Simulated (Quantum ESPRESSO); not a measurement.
# Grüneisen parameters and expansion of CaS (Fm-3m), part 4 of 8

Aim: how the vibrations of CaS shift with volume, and the expansion that follows.

Experimental results on record:
- heat capacity C_P per formula unit 47.4 J/mol/K near room temperature (given in “High-Throughput Prediction of Finite-Temperature Properties using the Quasi-Harmonic Approximation”, 2016, arXiv:1603.06924)

Quantum ESPRESSO 7.5; DFT LDA, scalar-relativistic, plane waves, PseudoDojo norm-conserving pseudopotentials.

So far. Step 3 (Finding the static equilibrium): After the last step pw.x solved the final cell once more on a basis chosen for it, which moves the energy without moving the atoms. Step 4 (Self-consistent run): On a basis chosen for the relaxed cell the pressure is -0.004 GPa, small enough for phonons.

The database entry behind the starting cell differs from later determinations by our own check (0.1 to 0.3 % short, probably kX units), so it need not match the best structure at ambient conditions.

**5. Zone-centre response**

In a polar crystal the Born charges and ε∞ give the long-range dipole term that a finite supercell misses. They are those of this k-mesh and were not tested on a denser one; where the gap is small they converge slowly, and the LO modes with them.

The input, ph.in:

```
phonons
&inputph
   prefix = 'x'
   outdir = './tmp'
   fildyn = 'x.dyn'
   tr2_ph = 1.0d-18
   epsil = .true.
/
0.000000000 0.000000000 0.000000000
```

The input, scf.in:

```
&control
   calculation = 'scf'
   prefix = 'x'
   outdir = './tmp'
   pseudo_dir = './pseudo'
   tprnfor = .true.
   tstress = .true.
/
&system
   ibrav = 0
   nat = 2
   ntyp = 2
   ecutwfc = 72.0
   occupations = 'fixed'
   nbnd = 10
/
&electrons
   conv_thr = 1.0d-12
   mixing_beta = 0.7
   electron_maxstep = 100
/
ATOMIC_SPECIES
 Ca     40.0780  Ca.upf
 S      32.0600  S.upf
CELL_PARAMETERS angstrom
     0.000000000    2.781110249    2.781110249
     2.781110249    0.000000000    2.781110249
     2.781110249    2.781110249    0.000000000
ATOMIC_POSITIONS crystal
 Ca     0.000000000   0.000000000   0.000000000
 S      0.500000000   0.500000000   0.500000000
K_POINTS automatic
 8 8 8 0 0 0
```

Started as:

```bash
OMP_NUM_THREADS=1 mpirun -n 8 ph.x -nk 8 -in ph.in > ph.out
```

Output:

```text
[banner, memory and clock lines left out]
Program PHONON v.7.5

     ./tmp/x.save/

     IMPORTANT: XC functional enforced from input :
     Exchange-correlation= PW
                           (   1   4   0   0   0   0   0)
     Any further DFT definition will be discarded
     Please, verify this is what you really want

     G-vector sticks info

     Reading collected, re-writing distributed wavefunctions in ./tmp/

     Number and degeneracy of irreps per q-point
       N         xq(1)         xq(2)         xq(3)   N irreps
       1   0.000000000   0.000000000   0.000000000       2
        3   3

     Calculation of q =    0.0000000   0.0000000   0.0000000

     phonons

     bravais-lattice index     =            0
     lattice parameter (alat)  =       7.4325  a.u.
     unit-cell volume          =     290.3228 (a.u.)^3
     number of atoms/cell      =            2
     number of atomic types    =            2
     kinetic-energy cut-off    =      72.0000  Ry
     charge density cut-off    =     288.0000  Ry
     convergence threshold     =      1.0E-18
     beta                      =       0.7000
     number of iterations used =            4
     Exchange-correlation= PW
                           (   1   4   0   0   0   0   0)

     celldm(1)=    7.43245  celldm(2)=    0.00000  celldm(3)=    0.00000
     celldm(4)=    0.00000  celldm(5)=    0.00000  celldm(6)=    0.00000

     crystal axes: (cart. coord. in units of alat)
               a(1) = (  0.0000  0.7071  0.7071 )
               a(2) = (  0.7071  0.0000  0.7071 )
               a(3) = (  0.7071  0.7071  0.0000 )

     reciprocal axes: (cart. coord. in units 2 pi/alat)
               b(1) = ( -0.7071  0.7071  0.7071 )
               b(2) = (  0.7071 -0.7071  0.7071 )
               b(3) = (  0.7071  0.7071 -0.7071 )

     Atoms inside the unit cell:

     Cartesian axes

     site n.  atom      mass           positions (alat units)
        1  Ca     40.0780   tau(    1) = (    0.00000    0.00000    0.00000  )
        2  S      32.0600   tau(    2) = (    0.70711    0.70711    0.70711  )

     Computing dynamical matrix for
                    q = (   0.0000000   0.0000000   0.0000000 )

     49 Sym.Ops. (with q -> -q+G )

     G cutoff =  402.9924  (  23973 G-vectors)     FFT grid: ( 45, 45, 45)
     number of k points=    29
                       cart. coord. in units 2pi/alat
        k(    1) = (   0.0000000   0.0000000   0.0000000), wk =   0.0039062
        k(    2) = (   0.0883883   0.0883883  -0.0883883), wk =   0.0312500
        k(    3) = (   0.1767767   0.1767767  -0.1767767), wk =   0.0312500
        k(    4) = (   0.2651650   0.2651650  -0.2651650), wk =   0.0312500
        k(    5) = (  -0.3535534  -0.3535534   0.3535534), wk =   0.0156250
        k(    6) = (   0.1767767   0.0000000   0.0000000), wk =   0.0234375
        k(    7) = (   0.2651650   0.0883883  -0.0883883), wk =   0.0937500
        k(    8) = (   0.3535534   0.1767767  -0.1767767), wk =   0.0937500
        k(    9) = (  -0.2651650  -0.4419417   0.4419417), wk =   0.0937500
        k(   10) = (  -0.1767767  -0.3535534   0.3535534), wk =   0.0937500
        k(   11) = (  -0.0883883  -0.2651650   0.2651650), wk =   0.0937500
        k(   12) = (   0.0000000  -0.1767767   0.1767767), wk =   0.0468750
        k(   13) = (   0.3535534   0.0000000   0.0000000), wk =   0.0234375
        k(   14) = (   0.4419417   0.0883883  -0.0883883), wk =   0.0937500
        k(   15) = (  -0.1767767  -0.5303301   0.5303301), wk =   0.0937500
        k(   16) = (  -0.0883883  -0.4419417   0.4419417), wk =   0.0937500
[...]
k(   22) = (   0.3535534   0.1767767   0.0000000), wk =   0.0937500
        k(   23) = (  -0.2651650  -0.4419417   0.6187184), wk =   0.1875000
        k(   24) = (  -0.1767767  -0.3535534   0.5303301), wk =   0.0937500
        k(   25) = (  -0.1767767  -0.5303301   0.7071068), wk =   0.0937500
        k(   26) = (  -0.0883883  -0.4419417   0.6187184), wk =   0.1875000
        k(   27) = (   0.0000000  -0.3535534   0.5303301), wk =   0.0937500
        k(   28) = (  -0.7071068   0.1767767  -0.0000000), wk =   0.0468750
        k(   29) = (  -0.7071068   0.3535534   0.0000000), wk =   0.0234375

     PseudoPot. # 1 for Ca read from file:
     ./pseudo/Ca.upf
     Pseudo is Norm-conserving + core correction, Zval = 10.0
     Using radial grid of 1724 points,  6 beta functions with:
                l(1) =   0
                l(2) =   0
                l(3) =   1
                l(4) =   1
                l(5) =   2
                l(6) =   2

     PseudoPot. # 2 for S  read from file:
     ./pseudo/S.upf
     Pseudo is Norm-conserving + core correction, Zval =  6.0
     Using radial grid of 1132 points,  6 beta functions with:
                l(1) =   0
                l(2) =   0
                l(3) =   1
                l(4) =   1
                l(5) =   2
                l(6) =   2

     Mode symmetry, O_h (m-3m)  point group:

     Electric field:
     Dielectric constant
     Born effective charges as d Force / d E

     Atomic displacements:
     There are    2 irreducible representations

     Representation     1      3 modes -  To be done

     Representation     2      3 modes -  To be done

     Alpha used in Ewald sum =   2.8000

     Electric Fields Calculation

      thresh= 1.000E-02 alpha_mix =  0.700 |ddv_scf|^2 =  1.722E-07

      thresh= 4.149E-05 alpha_mix =  0.700 |ddv_scf|^2 =  2.270E-08

      thresh= 1.507E-05 alpha_mix =  0.700 |ddv_scf|^2 =  1.782E-10

      thresh= 1.335E-06 alpha_mix =  0.700 |ddv_scf|^2 =  1.530E-11

      thresh= 3.911E-07 alpha_mix =  0.700 |ddv_scf|^2 =  2.227E-13

      thresh= 4.719E-08 alpha_mix =  0.700 |ddv_scf|^2 =  7.465E-16

      thresh= 2.732E-09 alpha_mix =  0.700 |ddv_scf|^2 =  3.294E-17

      thresh= 5.739E-10 alpha_mix =  0.700 |ddv_scf|^2 =  4.211E-20

     End of electric fields calculation

          Dielectric constant in cartesian axis

          (       5.424855999      -0.000000000      -0.000000000 )
          (      -0.000000000       5.424855999      -0.000000000 )
          (      -0.000000000      -0.000000000       5.424855999 )

          Effective charges (d Force / dE) in cartesian axis without acoustic sum rule applied (asr)

           atom    1  Ca    Mean Z*:        2.35704
      Ex  (        2.35704        0.00000       -0.00000 )
      Ey  (        0.00000        2.35704       -0.00000 )
      Ez  (       -0.00000        0.00000        2.35704 )
           atom    2  S     Mean Z*:       -2.36082
      Ex  (       -2.36082        0.00000        0.00000 )
      Ey  (        0.00000       -2.36082       -0.00000 )
      Ez  (        0.00000       -0.00000       -2.36082 )

          Effective charges Sum: Mean:       -0.00378
             -0.00378        0.00000        0.00000
              0.00000       -0.00378        0.00000
             -0.00000       -0.00000       -0.00378

          Effective charges (d Force / dE) in cartesian axis with asr applied:
           atom    1  Ca    Mean Z*:        2.35893
      E*x (        2.35893        0.00000       -0.00000 )
      E*y (        0.00000        2.35893        0.00000 )
      E*z (       -0.00000        0.00000        2.35893 )
           atom    2  S     Mean Z*:       -2.35893
      E*x (       -2.35893       -0.00000        0.00000 )
      E*y (       -0.00000       -2.35893       -0.00000 )
      E*z (        0.00000       -0.00000       -2.35893 )

     Representation #   1 modes #   1   2   3

     Self-consistent Calculation

      thresh= 1.000E-02 alpha_mix =  0.700 |ddv_scf|^2 =  1.345E-07

      thresh= 3.667E-05 alpha_mix =  0.700 |ddv_scf|^2 =  2.146E-08

      thresh= 1.465E-05 alpha_mix =  0.700 |ddv_scf|^2 =  2.127E-10

      thresh= 1.459E-06 alpha_mix =  0.700 |ddv_scf|^2 =  1.114E-11

      thresh= 3.337E-07 alpha_mix =  0.700 |ddv_scf|^2 =  1.384E-13

      thresh= 3.720E-08 alpha_mix =  0.700 |ddv_scf|^2 =  5.577E-16

      thresh= 2.362E-09 alpha_mix =  0.700 |ddv_scf|^2 =  2.399E-17

      thresh= 4.898E-10 alpha_mix =  0.700 |ddv_scf|^2 =  6.361E-20

     End of self-consistent calculation

     Convergence has been achieved

     Representation #   2 modes #   4   5   6

     Self-consistent Calculation

      thresh= 1.000E-02 alpha_mix =  0.700 |ddv_scf|^2 =  9.026E-07

      thresh= 9.500E-05 alpha_mix =  0.700 |ddv_scf|^2 =  1.672E-07

      thresh= 4.089E-05 alpha_mix =  0.700 |ddv_scf|^2 =  1.143E-09

      thresh= 3.381E-06 alpha_mix =  0.700 |ddv_scf|^2 =  4.545E-11

      thresh= 6.741E-07 alpha_mix =  0.700 |ddv_scf|^2 =  9.069E-13

      thresh= 9.523E-08 alpha_mix =  0.700 |ddv_scf|^2 =  1.370E-15

      thresh= 3.701E-09 alpha_mix =  0.700 |ddv_scf|^2 =  5.398E-17

      thresh= 7.347E-10 alpha_mix =  0.700 |ddv_scf|^2 =  1.243E-20

     End of self-consistent calculation

     Convergence has been achieved

     Number of q in the star =    1
     List of q in the star:
          1   0.000000000   0.000000000   0.000000000

          Dielectric constant in cartesian axis

          (       5.424855999      -0.000000000      -0.000000000 )
          (      -0.000000000       5.424855999      -0.000000000 )
          (      -0.000000000      -0.000000000       5.424855999 )

          Effective charges (d Force / dE) in cartesian axis without acoustic sum rule applied (asr)

           atom    1  Ca    Mean Z*:        2.35704
      Ex  (        2.35704        0.00000       -0.00000 )
      Ey  (        0.00000        2.35704       -0.00000 )
      Ez  (       -0.00000        0.00000        2.35704 )
           atom    2  S     Mean Z*:       -2.36082
      Ex  (       -2.36082        0.00000        0.00000 )
      Ey  (        0.00000       -2.36082       -0.00000 )
      Ez  (        0.00000       -0.00000       -2.36082 )

          Effective charges Sum: Mean:       -0.00378
             -0.00378        0.00000        0.00000
              0.00000       -0.00378        0.00000
             -0.00000       -0.00000       -0.00378

          Effective charges (d Force / dE) in cartesian axis with asr applied:
           atom    1  Ca    Mean Z*:        2.35893
      E*x (        2.35893        0.00000       -0.00000 )
      E*y (        0.00000        2.35893        0.00000 )
      E*z (       -0.00000        0.00000        2.35893 )
           atom    2  S     Mean Z*:       -2.35893
      E*x (       -2.35893       -0.00000        0.00000 )
      E*y (       -0.00000       -2.35893       -0.00000 )
      E*z (        0.00000       -0.00000       -2.35893 )

     Diagonalizing the dynamical matrix

     q = (    0.000000000   0.000000000   0.000000000 )

 **************************************************************************
     freq (    1) =       0.014783 [THz] =       0.493111 [cm-1]
     freq (    2) =       0.014783 [THz] =       0.493111 [cm-1]
     freq (    3) =       0.014783 [THz] =       0.493111 [cm-1]
     freq (    4) =       7.272140 [THz] =     242.572483 [cm-1]
     freq (    5) =       7.272140 [THz] =     242.572483 [cm-1]
     freq (    6) =       7.272140 [THz] =     242.572483 [cm-1]
 **************************************************************************

     Mode symmetry, O_h (m-3m)  point group:

     freq (   1-   3) =          0.5  [cm-1]   --> T_1u G_15  G_4- I
     freq (   4-   6) =        242.6  [cm-1]   --> T_1u G_15  G_4- I
```

The job ended after 80 s (8 MPI ranks of Arm Neoverse V1, shared host).

This step gave:

| Item | Value |
| --- | --- |
| Γ frequencies | 0.49, 0.49, 0.49, 242.6, 242.6, 242.6 cm⁻¹ (negative: imaginary) |
| Γ symmetry | T_1u G_15 G_4- I, T_1u G_15 G_4- I, T_1u G_15 G_4- I, T_1u G_15 G_4- I, T_1u G_15 G_4- I, T_1u G_15 G_4- I |

ε∞:

```
5.42 0.00 0.00
0.00 5.42 0.00
0.00 0.00 5.42
```

Born charge (rows field, columns displacement), before the sum rule (e), principal values of the symmetric part by kind of site:

```csv
atom,atoms with these values,low,middle,high,mean
Ca1,1,2.36,2.36,2.36,2.36
S2,1,-2.36,-2.36,-2.36,-2.36
```

In full for Ca1:

```
2.36 0.00 0.00
0.00 2.36 0.00
0.00 0.00 2.36
```

The Born charges sum to zero within 0.0038 e; the rest is removed before use. Acoustic frequencies in this log differ from zero by the error of the sum rule, which ph.x does not impose.

(Continued in part 5 of 8.)

[Logs are printed without paths, hosts, clocks, repeated set-up lines and the standing remarks that a program may print on its own settings, such as how far it seeks lower states.]

[Hosts, paths, dates, database ids (printed as entryN), source tags and the programs' standing remarks are cut or masked in the printed files.]

[A step with changed settings may run another functional than the one named; its input shows which.]

[Of the runs on displaced cells, only some may be shown.]
